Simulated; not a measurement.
# How well the gap of CsCu2I3 (Cmcm) can be computed, part 3 of 3

Wanted: the gap of CsCu2I3 (Cmcm) by functionals, hybrids and G0W0, carried to the basis limit, with what remains uncertain.

Density functionals, hybrids, G0W0, plane waves, PAW. Known limits of the many-body steps: not at the basis limit; d shell near the gap, gap tends to lie low; no spin-orbit coupling; coarse k mesh.

So far. Step 11 (G0W0@HSE06, 2×2×2 mesh, 447 empty bands, screening to …): Against the run with 2×2×2 mesh, 447 empty bands, screening to 60 eV on r2SCAN, the gap moves by +0.32 eV, while the start moved by +0.87 eV. Step 12 (G0W0@r2SCAN, 2×2×2 mesh, 447 empty bands, screening to …): Against the run with 2×2×2 mesh, 447 empty bands, screening to 60 eV, the gap moves by +0.009 eV.

In doubt: one-shot GW on d or f shells is unsure (steps 8, 9, 10, 11, 12, 13, 14), so the values of those runs are not to be relied on; masses and optical values from hybrid runs of this build are listed as unsure (steps 11, 14), which bears on the screening that GW takes from such a start.

**13. G0W0@r2SCAN, 2×2×2 mesh, 447 empty bands, screening to 60 eV, hard PAW files**

Level of this step: G0W0 on r2SCAN, plane waves, PAW.

Other atomic data (hard PAW) test the pseudisation: the cutoff goes from 500 to 700 eV, with the same valence electrons.

Input file input.yaml:

```yaml
crystal:
  lattice:
    - [5.27395, -6.58625, 0.0]
    - [5.27395, 6.58625, 0.0]
    - [0.0, 0.0, 6.09718]
  atoms:
    - { symbol: Cs, position: [0.3278, 0.6722, 0.25] }
    - { symbol: Cs, position: [0.6722, 0.3278, 0.75] }
    - { symbol: Cu, position: [0.851, 0.851, 0.0] }
    - { symbol: Cu, position: [0.149, 0.149, 0.5] }
    - { symbol: Cu, position: [0.149, 0.149, 0.0] }
    - { symbol: Cu, position: [0.851, 0.851, 0.5] }
    - { symbol: I, position: [0.8796, 0.1204, 0.25] }
    - { symbol: I, position: [0.1204, 0.8796, 0.75] }
    - { symbol: I, position: [0.836, 0.598, 0.25] }
    - { symbol: I, position: [0.164, 0.402, 0.75] }
    - { symbol: I, position: [0.598, 0.836, 0.75] }
    - { symbol: I, position: [0.402, 0.164, 0.25] }
kpoints:
  mp_grid: { grid: [2, 2, 2] }
hamiltonian:
  xc: r2scan
  pseudopotentials: { kind: paw, source: dft }
scf:
  occupations: { method: fixed }
gw:
  n_empty_bands: 447
  ecut_chi: 60
  qp_bands: [v4, c4]
  qp_kpoints: band_edges
  screening: { model: contour_deformation }
```

On the command line:

```sh
$ dft run input.yaml --threads 24 --pin off --max-ram 82944MiB --backend cuda --events-out ev --progress --plain --runs-dir out --devices 1 --max-vram 78GiB
```

Numbers of over 12 decimals in the logs are rounded to 6 here.

The log of the run:

```text
GPUs: using 1 of 1 available (devices: 1).
[...]
Crystal: 12 atoms, lattice volume = 423.578 Å³
Basis set: ecut = 700 eV, 17801 PW (Γ), exchange–correlation on 300×300×216 points (64 copies of the dense FFT grid, shifted against one another)
Bands: 118, of which v1, the nominal top of the filled ones, is band 98 counted from 1 (97 counted from 0)
Symmetry: 8 space group operations
[...]
k-points: 6 of 8
[...]
0   101      9.7219    -7.8488    -3.3105   -11.8627  0.8112    10.4317    10.4252  root
     0   102      9.7409    -8.5149    -3.4876   -12.8496  0.8073    10.5976    10.5880  root
[...]
5    99     10.4689    -7.9180    -3.7040   -12.4525  0.8057    11.3100    11.2994  root
     5   100     10.4689    -7.9180    -3.7040   -12.4525  0.8057    11.3100    11.2994  root
     5   101     10.6554    -8.5637    -3.7584   -13.2182  0.8017    11.5642    11.5514  root
     5   102     10.6554    -8.5637    -3.7584   -13.2182  0.8017    11.5642    11.5514  root
[key lines of the parts left out:]
SCF converged after 10 iterations
```

The job ended after 13 s (1 × NVIDIA GB200 (shared by 2 runs) with 24 threads of Arm Neoverse V2, shared host; peak memory 4.5 GiB).

Numbers from this step:

```yaml
bands_summed: 545
rpa_eps_infinity_on_this_mesh_eigenvalues: 3.809, 3.886, 3.941
plane_waves_in_the_screening_matrix: 461
g0w0_gap_on_the_mesh: 3.645 eV
k_of_the_valence_top: 0, 0, 0
k_of_the_conduction_bottom: 0, 0, 0
starting_gap_on_the_mesh: 2.494 eV
least_direct_g0w0_gap_on_the_computed_points: 3.645 eV
```

Against the run with 2×2×2 mesh, 447 empty bands, screening to 60 eV, the gap moves by +0.016 eV.

**14. G0W0@PBE0, 2×2×2 mesh, 447 empty bands, screening to 60 eV**

This step: G0W0 on PBE0, plane waves, PAW.

Edit input.yaml of step 13 so:

```diff
@@ -21,4 +21,3 @@
 hamiltonian:
-  xc: r2scan
-  pseudopotentials: { kind: paw, source: dft }
+  xc: pbe0
 scf:
```

The log of the run:

```text
GPUs: using 1 of 1 available (devices: 1).
[...]
Crystal: 12 atoms, lattice volume = 423.578 Å³
Basis set: ecut = 420 eV, 8275 PW (Γ)
Bands: 118, of which v1, the nominal top of the filled ones, is band 98 counted from 1 (97 counted from 0)
Symmetry: 8 space group operations
[...]
k-points: 6 of 8
[...]
0   100     10.0061    -6.9963    -2.8082    -9.9597  0.8485    10.1615    10.1613  root
     0   101     10.2251    -6.9545    -2.7621    -9.8559  0.8493    10.3645    10.3643  root
     0   102     10.2713    -7.0109    -3.1093   -10.4436  0.8428    10.5955    10.5947  root
[...]
5    99     11.0507    -6.8713    -3.3594   -10.6311  0.8402    11.4524    11.4511  root
     5   100     11.0507    -6.8713    -3.3594   -10.6311  0.8402    11.4524    11.4511  root
     5   101     11.1961    -6.2456    -3.2388    -9.7611  0.8420    11.4735    11.4728  root
     5   102     11.1961    -6.2456    -3.2388    -9.7611  0.8420    11.4735    11.4728  root
```

The job ended after 33 s (1 × NVIDIA GB200 (shared by 2 runs) with 24 threads; peak memory 2.8 GiB).

Numbers from this step:

* bands summed: 545
* RPA ε∞ on this mesh (eigenvalues): 3.205, 3.243, 3.298
* plane waves in the screening matrix: 461
* G0W0 gap on the mesh: 4.192 eV
* k of the valence top: 0, 0, 0
* k of the conduction bottom: 0, 0, 0
* starting gap on the mesh: 4.052 eV
* least direct G0W0 gap on the computed points: 4.192 eV

Against the run with 2×2×2 mesh, 447 empty bands, screening to 60 eV on HSE06, the gap moves by +0.25 eV, while the start moved by +0.69 eV.

**15. The ladder**

Times are wall times on 1 × NVIDIA GB200 (shared by 2 runs) with 24 threads of Arm Neoverse V2, shared host, good to a factor of about two. G0W0 rows are gaps on the mesh, lowered by the amount that the mesh misses the start's edges, a rough step that assumes the same correction there.

```tsv
level	gap (eV)	least direct gap (eV)	time
r2SCAN	2.50	2.50	4.8 s
LDA	1.78	1.78	1.9 s
r2SCAN+SOC	2.41	2.41	6.6 s
HSE06	3.36	3.36	13 s
PBE0	4.05	4.05	11 s
G0W0@r2SCAN (158 empty bands)	4.37	-	6.4 s
G0W0@r2SCAN (447 empty bands)	3.63	-	8.4 s
G0W0@r2SCAN (961 empty bands)	3.35	-	14 s
G0W0@HSE06 (447 empty bands)	3.94	-	31 s
G0W0@r2SCAN (447 empty bands, plasmon pole)	3.64	-	7.7 s
G0W0@r2SCAN (447 empty bands, hard PAW)	3.64	-	13 s
G0W0@PBE0 (447 empty bands)	4.19	-	33 s
```

**16. Adding up the best estimate**

```tsv
term	eV	running total (eV)
G0W0 on the mesh, top rung	3.354	3.354
to the limit, by a line in one over the bands through the two top rungs	−0.291	3.063
spin-orbit change, from r2SCAN	−0.090	2.973
```

Changes that are not added in, each against a run with equal bands and cutoff:

```tsv
change	eV
start HSE06	+0.32
plasmon pole in place of full frequency	+0.01
hard PAW files	+0.02
start PBE0	+0.56
```

**17. What came out**

```json
{
 "r2SCAN gap": "2.50 eV, direct",
 "HSE06": "3.36 eV",
 "PBE0": "4.05 eV",
 "G0W0, top rung on the mesh": "3.35 eV",
 "best estimate, G0W0@r2SCAN with spin-orbit change": "2.97 eV",
 "GW settings of the top rung": "2×2×2 mesh, 961 empty bands, screening to 100 eV",
 "known limits": "one-shot GW, static lattice; one k mesh, untested; d shell near the gap, gap tends to lie low; coarse k mesh"
}
```

In words: The best estimate for G0W0@r2SCAN is 2.97 eV, direct on the mesh, against 2.41 eV at the start (both with spin-orbit coupling). The pair of rungs below gives a limit −0.09 eV away. Of the changes left open the largest, +0.56 eV, comes from starting at PBE0. Among the functionals HSE06 comes nearest: +0.30 eV from the estimate without its spin-orbit term (3.06 eV). The RPA ε∞ on the GW mesh averages 3.9 against 4.1 from perturbation theory, which takes a denser mesh of its own and holds the xc response as well. All runs took 3.2 min, 59 % of it in G0W0. The 2×2×2 mesh is coarse for this cell (its supercell is 12 Å along the shortest edge). The RPA ε∞ on it, from the r2SCAN start, is 3.81, 3.88 and 3.94; such meshes misread the long-range screening, most where the gap is narrow. A d shell, filled or nearly so, lies near the gap. One-shot GW converges very slowly in bands there, not always from below, and on a semilocal start the gap tends to come out low; starts rich in exact exchange can overshoot instead.

[Paths, hosts, dates, memory and timing lines, banners, echoed tables and standing remarks are left out of the program output.]

[Logs are printed without paths, hosts, clocks, repeated set-up lines and the standing remarks that a program may print on its own settings, such as how far it seeks lower states.]

[Runs of the session that timed out or met a known fault of the program may be left out.]

[Cells called generated may have been cut or substituted from an entry of the Crystallography Open Database or the Materials Project.]

[Hosts, paths, dates, database ids (printed as entryN), source tags and the programs' standing remarks are cut or masked in the printed files.]
